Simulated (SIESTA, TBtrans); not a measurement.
# point contact of two Rh(111) tips, apexes (Rh and Rh) 3.06 Å apart as built, 3 x 3 cell (relaxed at zero bias, lead layers held): electron transport, part 2 of 3

The experiment to be met: low-temperature conductance histograms of Rh, Pd, Ir and Pt show a single peak, centred between 1.5 and 2.5 G0, taken as a one-atom contact (Quantum properties of atomic-sized conductors (review, 2002), arXiv cond-mat/0208239). Which level of theory is enough for the transmission of point contact of two Rh(111) tips, apexes (Rh and Rh) 3.06 Å apart as built, 3 x 3 cell (relaxed at zero bias, lead layers held)? The current runs along the third cell vector; the first and last atoms are layers of the leads.

SIESTA 5.4.2 and TBtrans 5.4.2; PBE, numerical atomic orbitals (SZP), PseudoDojo norm-conserving files converted to PSML; other levels are named step by step (the session's first sound run).

So far. Step 2 (Relaxation with the leads held): The path lists 7 of the run's 8 geometries; the energy of the last one is missing from the table. From the first geometry to the last the energy changes by -0.550 eV. Step 3 (Bulk run of the lead): SIESTA lists orbital radii in bohr. The longest on the lead's atoms, 7.30 bohr, is 3.86 Å, so two such orbitals overlap up to 7.72 Å; the nearest atoms of layers two apart are 8.98 Å apart.

## 4. The junction at zero bias, case PBE, SZP, periodic

This step: PBE, numerical atomic orbitals (SZP), PseudoDojo norm-conserving files converted to PSML; periodic run of the junction (SIESTA 5.4.2).

System of this step: point contact of two Rh(111) tips, apexes (Rh and Rh) 3.06 Å apart as built, 3 x 3 cell as built, then relaxed. The cell holds 71 atoms: 71 Rh. Cell: a = 8.125 Å, b = 8.125 Å, c = 24.951 Å, α = 90.0°, β = 90.0°, γ = 60.0°. Regions: left electrode layer, 27 atoms (27 Rh); scattering region, 17 atoms (17 Rh); right electrode layer, 27 atoms (27 Rh). The structure's axis is c.

The junction runs as a periodic cell, and its Hamiltonian is saved for the transmission.

Input file DEV.fdf:

```
SystemLabel DEV
NumberOfAtoms 71
NumberOfSpecies 1
%block ChemicalSpeciesLabel
  1 45 Rh
%endblock ChemicalSpeciesLabel
LatticeConstant 1.0 Ang
%block LatticeVectors
  8.124657 0.000000 0.000000
  4.062328 7.036159 0.000000
  0.000000 0.000000 24.951390
%endblock LatticeVectors
AtomicCoordinatesFormat Ang
%block AtomicCoordinatesAndAtomicSpecies
  0.000000 0.000000 1.105626 1
  1.354109 2.345386 1.105626 1
  2.708219 4.690773 1.105626 1
  2.708219 0.000000 1.105626 1
  4.062328 2.345386 1.105626 1
  5.416438 4.690773 1.105626 1
  5.416438 0.000000 1.105626 1
  6.770547 2.345386 1.105626 1
  8.124657 4.690773 1.105626 1
  1.354109 0.781795 3.316877 1
  2.708219 3.127182 3.316877 1
  4.062328 5.472568 3.316877 1
  4.062328 0.781795 3.316877 1
  5.416438 3.127182 3.316877 1
  6.770547 5.472568 3.316877 1
  6.770547 0.781795 3.316877 1
  8.124657 3.127182 3.316877 1
  9.478766 5.472568 3.316877 1
  2.708219 1.563591 5.528129 1
  4.062328 3.908977 5.528129 1
  5.416438 6.254364 5.528129 1
  5.416438 1.563591 5.528129 1
  6.770547 3.908977 5.528129 1
  8.124657 6.254364 5.528129 1
  8.124657 1.563591 5.528129 1
  9.478766 3.908977 5.528129 1
  10.832876 6.254364 5.528129 1
  5.415752 4.627619 7.650088 1
  4.114887 2.375731 7.649983 1
  6.715522 2.376376 7.650084 1
  5.415837 3.126835 9.721282 1
  5.416033 3.126950 13.031757 1
  5.416228 4.633216 15.103901 1
  4.113135 2.374719 15.103023 1
  6.720597 2.373983 15.103900 1
  2.708219 1.563591 17.212010 1
  4.062328 3.908977 17.212010 1
  5.416438 6.254364 17.212010 1
  5.416438 1.563591 17.212010 1
  6.770547 3.908977 17.212010 1
  8.124657 6.254364 17.212010 1
  8.124657 1.563591 17.212010 1
  9.478766 3.908977 17.212010 1
  10.832876 6.254364 17.212010 1
  0.000000 0.000000 19.423261 1
  1.354109 2.345386 19.423261 1
  2.708219 4.690773 19.423261 1
  2.708219 0.000000 19.423261 1
  4.062328 2.345386 19.423261 1
  5.416438 4.690773 19.423261 1
  5.416438 0.000000 19.423261 1
  6.770547 2.345386 19.423261 1
  8.124657 4.690773 19.423261 1
  1.354109 0.781795 21.634513 1
  2.708219 3.127182 21.634513 1
  4.062328 5.472568 21.634513 1
  4.062328 0.781795 21.634513 1
  5.416438 3.127182 21.634513 1
  6.770547 5.472568 21.634513 1
  6.770547 0.781795 21.634513 1
  8.124657 3.127182 21.634513 1
  9.478766 5.472568 21.634513 1
  2.708219 1.563591 23.845764 1
  4.062328 3.908977 23.845764 1
  5.416438 6.254364 23.845764 1
  5.416438 1.563591 23.845764 1
  6.770547 3.908977 23.845764 1
  8.124657 6.254364 23.845764 1
  8.124657 1.563591 23.845764 1
  9.478766 3.908977 23.845764 1
  10.832876 6.254364 23.845764 1
%endblock AtomicCoordinatesAndAtomicSpecies
XC.Functional GGA
XC.Authors PBE
PAO.BasisSize SZP
PAO.EnergyShift 0.01 Ry
PAO.SplitNorm 0.15
Mesh.Cutoff 250 Ry
ElectronicTemperature 300 K
Spin non-polarized
MaxSCFIterations 200
SCF.MustConverge true
SCF.DM.Tolerance 0.0001
SCF.H.Tolerance 0.001 eV
SCF.Mixer.Method Pulay
SCF.Mixer.Weight 0.05
SCF.Mixer.History 10
WriteMullikenPop 1
%block kgrid.MonkhorstPack
  3 0 0 0.0
  0 3 0 0.0
  0 0 1 0.0
%endblock kgrid.MonkhorstPack
%block TS.Elecs
  Left
  Right
%endblock TS.Elecs
%block TS.Elec.Left
  HS ELEC.TSHS
  chemical-potential Left
  semi-inf-direction -A3
  electrode-position 1
  bulk false
  Eta 0.0001 eV
  Out-of-core true
  tbt.Out-of-core false
%endblock TS.Elec.Left
%block TS.Elec.Right
  HS ELEC.TSHS
  chemical-potential Right
  semi-inf-direction +A3
  electrode-position end -1
  bulk false
  Eta 0.0001 eV
  Out-of-core true
  tbt.Out-of-core false
%endblock TS.Elec.Right
%block TS.ChemPots
  Left
  Right
%endblock TS.ChemPots
%block TS.ChemPot.Left
  mu V/2
  contour.eq
    begin
      C-Left
      T-Left
    end
%endblock TS.ChemPot.Left
%block TS.Contour.C-Left
  part circle
  from -100.0 eV + V/2 to -10 kT + V/2
  points 40
  method g-legendre
%endblock TS.Contour.C-Left
%block TS.Contour.T-Left
  part tail
  from prev to inf
  points 10
  method g-fermi
%endblock TS.Contour.T-Left
%block TS.ChemPot.Right
  mu -V/2
  contour.eq
    begin
      C-Right
      T-Right
    end
%endblock TS.ChemPot.Right
%block TS.Contour.C-Right
  part circle
  from -100.0 eV - V/2 to -10 kT - V/2
  points 40
  method g-legendre
%endblock TS.Contour.C-Right
%block TS.Contour.T-Right
  part tail
  from prev to inf
  points 10
  method g-fermi
%endblock TS.Contour.T-Right
TS.Elecs.Neglect.Principal true
TS.Contours.Eq.Pole 2.5 eV
%block TS.Contours.nEq
  neq
%endblock TS.Contours.nEq
%block TS.Contour.nEq.neq
  part line
  from -|V|/2 - 5 kT to |V|/2 + 5 kT
  delta 0.02 eV
  method mid-rule
%endblock TS.Contour.nEq.neq
SaveElectrostaticPotential true
DM.UseSaveDM true
SolutionMethod diagon
TS.HS.Save true
```

On the command line:

```
$ OMP_NUM_THREADS=1 mpirun -n 8 siesta DEV.fdf > periodic.scf0.out
```

Output:

```text
[set-up: chosen lines alone; mixer, timer, moment and ruler lines and repeats of a warning are left out throughout]
                           *  WELCOME TO SIESTA  *
reinit: Reading from file DEV.fdf
reinit: System Label: DEV
Semicore shell(s) with  8 electrons included in the valence for Rh
# WARNING: This information might be incomplete!
siesta: System type = bulk
initatomlists: Number of atoms, orbitals, and projectors:     71   923  1278
redata: Spin configuration                          = none
redata: Mesh Cutoff                                 =   250.0000 Ry
redata: Max. number of SCF Iter                     =      200
Total number of electrons:  1207.000000
siesta: k-grid: Number of k-points = 5
Attempting to read DM from file... Failed...
InitMesh: MESH = 72 x 72 x 240 = 1244160
InitMesh: Mesh cutoff (required, used) =   250.000   255.703 Ry
[...]
iscf     Eharris(eV)        E_KS(eV)     FreeEng(eV)     dDmax    Ef(eV) dHmax(eV)
   scf:    1  -224458.273152  -225883.929011  -225884.112129  0.542880 -0.915079 66.523752
   scf:    2  -171357.746960  -209868.332157  -209868.469802  1.729113 -1.754701405.416479
   scf:    3  -224186.234740  -226234.947959  -226235.174342  1.554800 -1.397618 41.010448
   scf:    4  -225883.586366  -226270.228178  -226270.470385  0.141563 -1.420392 39.528471
   scf:    5  -226379.308484  -226392.793797  -226393.015309  0.187486 -1.544342 19.117439
   scf:    6  -226489.552003  -226455.755644  -226455.990284  0.094206 -2.341251 13.076082
   scf:    7  -226478.246170  -226474.307846  -226474.551961  0.102313 -2.779251  8.163618
   scf:    8  -226477.171622  -226483.309822  -226483.544581  0.120314 -3.132812  6.393519
   scf:    9  -226490.391148  -226488.583464  -226488.815703  0.072549 -3.374226  3.636917
   scf:   10  -226490.656766  -226489.973209  -226490.211005  0.069109 -3.479441  4.562514
   scf:   11  -226494.792119  -226492.810758  -226493.055992  0.051536 -3.546664  2.509271
   scf:   12  -226494.927396  -226494.353090  -226494.609353  0.033582 -3.570714  0.541796
   scf:   13  -226494.320641  -226494.386473  -226494.645955  0.012483 -3.593395  0.777598
   scf:   14  -226494.423185  -226494.452058  -226494.713750  0.006952 -3.583202  0.278561
   scf:   15  -226494.459082  -226494.457465  -226494.719178  0.001760 -3.585392  0.158571
   scf:   16  -226494.461114  -226494.459459  -226494.721464  0.001511 -3.585258  0.148478
   scf:   17  -226494.462153  -226494.460992  -226494.723299  0.001697 -3.584879  0.114741
   scf:   18  -226494.465303  -226494.463434  -226494.726123  0.003075 -3.583976  0.082043
   scf:   19  -226494.467511  -226494.465955  -226494.729364  0.004576 -3.581587  0.066765
   scf:   20  -226494.465815  -226494.466039  -226494.729863  0.002059 -3.581278  0.063072
   scf:   21  -226494.466081  -226494.466100  -226494.730079  0.000556 -3.580337  0.030689
   scf:   22  -226494.466117  -226494.466129  -226494.730232  0.000443 -3.579926  0.020666
   scf:   23  -226494.466130  -226494.466150  -226494.730391  0.000677 -3.579537  0.018424
   scf:   24  -226494.465903  -226494.466059  -226494.730590  0.001510 -3.578964  0.008410
   scf:   25  -226494.466016  -226494.466042  -226494.730612  0.000322 -3.578846  0.004167
   scf:   26  -226494.466103  -226494.466073  -226494.730615  0.000106 -3.578862  0.005295
   scf:   27  -226494.466044  -226494.466059  -226494.730622  0.000067 -3.578715  0.004079
   scf:   28  -226494.466105  -226494.466083  -226494.730629  0.000059 -3.578555  0.003365
   scf:   29  -226494.466101  -226494.466092  -226494.730632  0.000052 -3.578486  0.002975
   scf:   30  -226494.466092  -226494.466093  -226494.730633  0.000040 -3.578458  0.001853
   scf:   31  -226494.466079  -226494.466086  -226494.730634  0.000034 -3.578510  0.002213
   scf:   32  -226494.466082  -226494.466084  -226494.730636  0.000050 -3.578542  0.001913
   scf:   33  -226494.466062  -226494.466073  -226494.730637  0.000034 -3.578637  0.001480
   scf:   34  -226494.466057  -226494.466065  -226494.730637  0.000024 -3.578710  0.001330
   scf:   35  -226494.466060  -226494.466063  -226494.730637  0.000017 -3.578711  0.000882
SCF Convergence by DM+H criterion
max |DM_out - DM_in|         :     0.0000174313
max |H_out - H_in|      (eV) :     0.0008820224
SCF cycle converged after 35 iterations
[...]
siesta: E_KS(eV) =          -226494.4661
[...]
Max    0.791895    constrained
[...]
siesta: Final energy (eV):
siesta:  Band Struct. =  -37092.805877
siesta:       Kinetic =   74970.252169
siesta:       Hartree =  425824.405144
siesta:         Edftu =       0.000000
siesta:       Eso     =       0.000000
siesta:    Ext. field =       0.000000
siesta:         Exch. =  -34335.234890
siesta:         Corr. =   -2170.409068
siesta:     Bulk bias =       0.000000
siesta:   Exch.-corr. =  -36505.643958
siesta:  Ion-electron = -933457.064808
siesta:       Ion-ion =  242673.585391
siesta:       Ekinion =       0.000000
siesta: D3 dispersion =       0.000000
siesta:         Total = -226494.466063
siesta:         Fermi =      -3.578711
[...]
WARNING: BASIS_ENTHALPY and BASIS_HARRIS_ENTHALPY files are deprecated. They will be removed in future releases.
[...]
dhscf: Vacuum level (max, mean) =    1.053820    0.828604 eV
[...]
Job completed
Job completed
```

The job ended after 2.2 min (8 MPI ranks of Arm Neoverse V2, shared host; peak memory 2 GiB).

This step gave:

```yaml
free_energy: -226494.7306 eV
fermi_energy: -3.579 eV
orbitals: 923
```

This run is periodic; the leads' self-energies come in only at the next step. The largest force on an atom between the electrode layers is 0.82 eV/Å; atoms there that the relaxation held count too.

## 5. T(E) at 0 V, case PBE, SZP, periodic

This step: PBE, numerical atomic orbitals (SZP), PseudoDojo norm-conserving files converted to PSML; Hamiltonian of the periodic cell between leads' self-energies (TBtrans 5.4.2).

T(E) comes from the Green function of the saved Hamiltonian with both leads attached, energy by energy.

Input file TBT.fdf:

```
TS.Voltage 0 eV
TBT.HS DEV.TSHS
%block TBT.k
  4 0 0 0.0
  0 4 0 0.0
  0 0 1 0.0
%endblock TBT.k
%block TBT.Contour.line
  from -0.62 eV to 0.62 eV
  delta 0.04 eV
  method mid-rule
%endblock TBT.Contour.line
TBT.T.Bulk true
TBT.DOS.Gf true
TBT.T.Eig 5
TBT.Elecs.Eta 0.0001 eV
%include DEV.fdf
```

On the command line:

```
$ OMP_NUM_THREADS=1 mpirun -n 8 tbtrans TBT.fdf > periodic.tbt0.out
```

Output:

```text
[set-up: chosen lines alone; mixer, timer, moment and ruler lines and repeats of a warning are left out throughout]
                           *  WELCOME TO TBtrans  *
reinit: Reading from file TBT.fdf
reinit: System Label: DEV
tbt: Number of transport k-points = 10
tbt: Electronic temperature (reference)             =  300.0000 K
tbt: No applied bias
tbt:           >> Electrodes <<
tbt: >> Left
tbt:   Chemical shift                               =    0.000000 eV
tbt:   Electronic temperature                       =  300.000000 K
tbt:   Electrode self-energy imaginary Eta          =  0.1000E-03 eV
tbt: >> Right
tbt:   Chemical shift                               =    0.000000 eV
tbt:   Electronic temperature                       =  300.000000 K
tbt:   Electrode self-energy imaginary Eta          =  0.1000E-03 eV
ts:              >> TBtrans contour <<
 Left principal cell is perfect!
 Right principal cell is perfect!
Region (17): [A]-device
  [ 28 -- 44 ]
  [ 1 -- 27 ]
  [ 28 -- 32 ]
  [ 45 -- 71 ]
  [ 32 -- 44 ]
Region (2): [TRI] device region
tbt: [memory] sum of electrode and sparse: 34.138 MB
tbt: Estimated file size of DEV.TBT.nc: 1.111 MB
[...]
Currents (ensure entire Fermi function window):
Left -> Right, V [V] / I [A]:  0.00000     V /  0.00000     A
Left -> Right, V [V] / P [W]:  0.00000     V /  0.00000     W
```

Run time: 2.5 min. Hardware: 8 MPI ranks; peak memory 0.85 GiB.

Numbers from this step:

- transmission at the Fermi level: 1.070
- open channels of the lead: 15.37
- conductance: 1.135 G₀

One spin. The transmission by energy, zero at the Fermi level:

```tsv
energy (eV)	transmission
-0.600	0.982
-0.560	0.929
-0.520	0.907
-0.480	0.951
-0.440	1.00
-0.400	1.01
-0.360	1.04
-0.320	1.26
-0.280	1.12
-0.240	1.03
-0.200	1.06
-0.160	0.989
-0.120	1.06
-0.080	1.10
-0.040	1.13
0.000	1.07
0.040	1.17
0.080	1.30
0.120	1.57
0.160	1.66
0.200	1.70
0.240	1.87
0.280	2.35
0.320	2.61
0.360	2.53
0.400	2.43
0.440	2.28
0.480	1.65
0.520	1.31
0.560	1.17
0.600	1.08
```

At the mean Fermi level; k in fractions of b1, b2. Transmission by k:

```tsv
k1	k2	weight	t
-0.25	-2.40e-17	0.125	1.411
0	0	0.0625	0.873
0.5	4.80e-17	0.0625	0.9858
-0.25	0.25	0.125	0.8034
0	0.25	0.125	1.411
0.25	0.25	0.125	1.412
0.5	0.25	0.125	0.8046
-0.25	0.5	0.125	0.8046
0	0.5	0.0625	0.9858
0.5	0.5	0.0625	0.9757
```

One spin. The open channels of the lead by energy, zero at the Fermi level:

```tsv
energy (eV)	open channels of the lead
-0.600	13.5
-0.560	15.7
-0.480	15.7
-0.440	17.5
-0.360	17.6
-0.320	17.6
-0.240	16.9
-0.200	15.7
-0.160	15.4
-0.080	15.7
-0.040	16.5
0.000	15.4
0.040	14.6
0.080	15.4
0.160	16.8
0.200	18.4
0.240	18.3
0.320	18.0
0.360	17.2
0.440	17.6
0.480	16.1
0.560	15.0
0.600	12.0
```

The eigenchannel transmission by energy, zero at the Fermi level:

```tsv
energy (eV)	channel 1	channel 2	channel 3	channel 4	channel 5
-0.600	0.727	0.156	0.0797	0.0186	7.5e-4
-0.520	0.578	0.171	0.102	0.0543	0.00185
-0.480	0.516	0.221	0.118	0.0938	0.00231
-0.440	0.482	0.255	0.171	0.0923	0.00254
-0.360	0.499	0.312	0.186	0.0438	0.00272
-0.280	0.621	0.279	0.202	0.0185	0.00210
-0.240	0.665	0.219	0.131	0.0151	0.00194
-0.200	0.771	0.173	0.106	0.0111	0.00141
-0.120	0.826	0.135	0.0963	0.00545	0.00106
-0.040	0.815	0.180	0.127	0.00356	5.2e-4
0.000	0.779	0.158	0.129	0.00299	3.2e-4
0.040	0.846	0.235	0.0857	0.00239	2.6e-4
0.120	0.944	0.441	0.178	0.00150	2.6e-4
0.200	0.827	0.531	0.338	0.00139	2.3e-4
0.240	0.883	0.583	0.403	0.00142	2.5e-4
0.280	0.922	0.791	0.630	0.00103	2.3e-4
0.360	0.981	0.901	0.645	9.7e-4	1.7e-4
0.440	0.953	0.833	0.495	6.1e-4	2.7e-4
0.480	0.958	0.426	0.268	4.3e-4	1.9e-4
0.520	0.975	0.215	0.122	3.0e-4	1.2e-4
0.600	0.985	0.0653	0.0292	1.6e-4	2.7e-5
```

The conductance is 1.13 G0. The largest eigenchannels at the Fermi level pass 0.78, 0.16 and 0.13 (means over the transverse mesh). By hand: With G0 = 2e²/h = 77.48 µS, G = 1.13 × 77.48 µS = 87.9 µS, a resistance of 11.4 kΩ a cell.

## 6. The junction at zero bias, case basis SZ

This step: PBE, numerical atomic orbitals (SZ), PseudoDojo norm-conserving files converted to PSML; periodic run of the junction (SIESTA 5.4.2).

Changed here: basis SZ. A smaller basis is cheaper as a rule and a larger one more complete; the conductance shows what that is worth. The electrode was run again at this level first.

DEV.fdf: that of step 4 with these lines changed.

```diff
@@ -88,3 +88,3 @@
 XC.Authors PBE
-PAO.BasisSize SZP
+PAO.BasisSize SZ
 PAO.EnergyShift 0.01 Ry
```

On the command line:

```
$ OMP_NUM_THREADS=1 mpirun -n 8 siesta DEV.fdf > sz.scf0.out
```

Output:

```text
[...]
initatomlists: Number of atoms, orbitals, and projectors:     71   710  1278
siesta: k-grid: Number of k-points = 5
Attempting to read DM from file... Failed...
InitMesh: MESH = 72 x 72 x 240 = 1244160
[...]
iscf     Eharris(eV)        E_KS(eV)     FreeEng(eV)     dDmax    Ef(eV) dHmax(eV)
[...]
scf:   35  -226341.012993  -226341.012990  -226341.281426  0.000097 -1.752942  0.001037
   scf:   36  -226341.012982  -226341.012986  -226341.281427  0.000104 -1.752825  0.000850
   scf:   37  -226341.012987  -226341.012986  -226341.281427  0.000095 -1.752852  0.001078
   scf:   38  -226341.012982  -226341.012984  -226341.281427  0.000030 -1.752783  0.000617
[...]
SCF Convergence by DM+H criterion
max |DM_out - DM_in|         :     0.0000296071
max |H_out - H_in|      (eV) :     0.0006170231
SCF cycle converged after 38 iterations
siesta:         Total = -226341.012984
siesta:         Fermi =      -1.752783
dhscf: Vacuum level (max, mean) =    0.623409    0.590574 eV
Job completed
```

Elapsed: 75 s, on 8 MPI ranks; peak memory 1.6 GiB.

## 7. Transmission at zero bias, case basis SZ

This step: PBE, numerical atomic orbitals (SZ), PseudoDojo norm-conserving files converted to PSML; Hamiltonian of the periodic cell between leads' self-energies (TBtrans 5.4.2).

TBT.fdf is that of step 5.

On the command line:

```
$ OMP_NUM_THREADS=1 mpirun -n 8 tbtrans TBT.fdf > sz.tbt0.out
```

Output:

```text
[set-up: chosen lines alone; mixer, timer, moment and ruler lines and repeats of a warning are left out throughout]
                           *  WELCOME TO TBtrans  *
reinit: Reading from file TBT.fdf
reinit: System Label: DEV
tbt: Number of transport k-points = 10
tbt: Electronic temperature (reference)             =  300.0000 K
tbt: No applied bias
tbt:           >> Electrodes <<
tbt: >> Left
tbt:   Chemical shift                               =    0.000000 eV
tbt:   Electronic temperature                       =  300.000000 K
[...]
tbt:   Electronic temperature                       =  300.000000 K
tbt:   Electrode self-energy imaginary Eta          =  0.1000E-03 eV
ts:              >> TBtrans contour <<
 Left principal cell is perfect!
 Right principal cell is perfect!
Region (17): [A]-device
  [ 28 -- 44 ]
  [ 1 -- 27 ]
  [ 28 -- 32 ]
  [ 45 -- 71 ]
  [ 32 -- 44 ]
Region (2): [TRI] device region
tbt: [memory] sum of electrode and sparse: 16.437 MB
tbt: Estimated file size of DEV.TBT.nc: 878.656 kB
[...]
Currents (ensure entire Fermi function window):
Left -> Right, V [V] / I [A]:  0.00000     V /  0.00000     A
Left -> Right, V [V] / P [W]:  0.00000     V /  0.00000     W
```

Elapsed: 70 s, on 8 MPI ranks; peak memory 0.58 GiB.

One spin. The transmission by energy, zero at the Fermi level:

energy (eV), transmission and a bar from the least value:
```
   -0.600       0.94 ##
   -0.560       0.92 ##
   -0.520       0.94 ##
   -0.480       1.03 #####
   -0.440       1.21 ##########
   -0.400       1.17 #########
   -0.360       1.11 #######
   -0.320       1.07 ######
   -0.280       0.92 ##
   -0.240       0.91 #
   -0.200       0.90 #
   -0.160       0.93 ##
   -0.120       0.96 ###
   -0.080       0.95 ###
   -0.040       0.93 ##
    0.000       0.96 ###
    0.040       0.99 ####
    0.080       1.06 #####
    0.120       1.05 #####
    0.160       0.92 ##
    0.200       1.13 ########
    0.240       1.58 ####################
    0.280       1.79 ##########################
    0.320       1.93 ##############################
    0.360       1.61 #####################
    0.400       1.22 ##########
    0.440       0.97 ###
    0.480       0.88 
    0.520       0.88 #
    0.560       0.89 #
    0.600       0.86
```

The conductance is 0.968 G0, 15 % under that of the case PBE, SZP, periodic. The largest eigenchannels at the Fermi level pass 0.87, 0.074 and 0.013 (means over the transverse mesh).

[end of part 2 of 3]

[Logs are printed without paths, hosts, clocks, repeated set-up lines and the standing remarks that a program may print on its own settings, such as how far it seeks lower states.]

[Hosts, paths, dates, database ids (printed as entryN), source tags and the programs' standing remarks are cut or masked in the printed files.]

[The hand estimate by Mott's formula is printed only where it lies within 25 % of the full integral.]
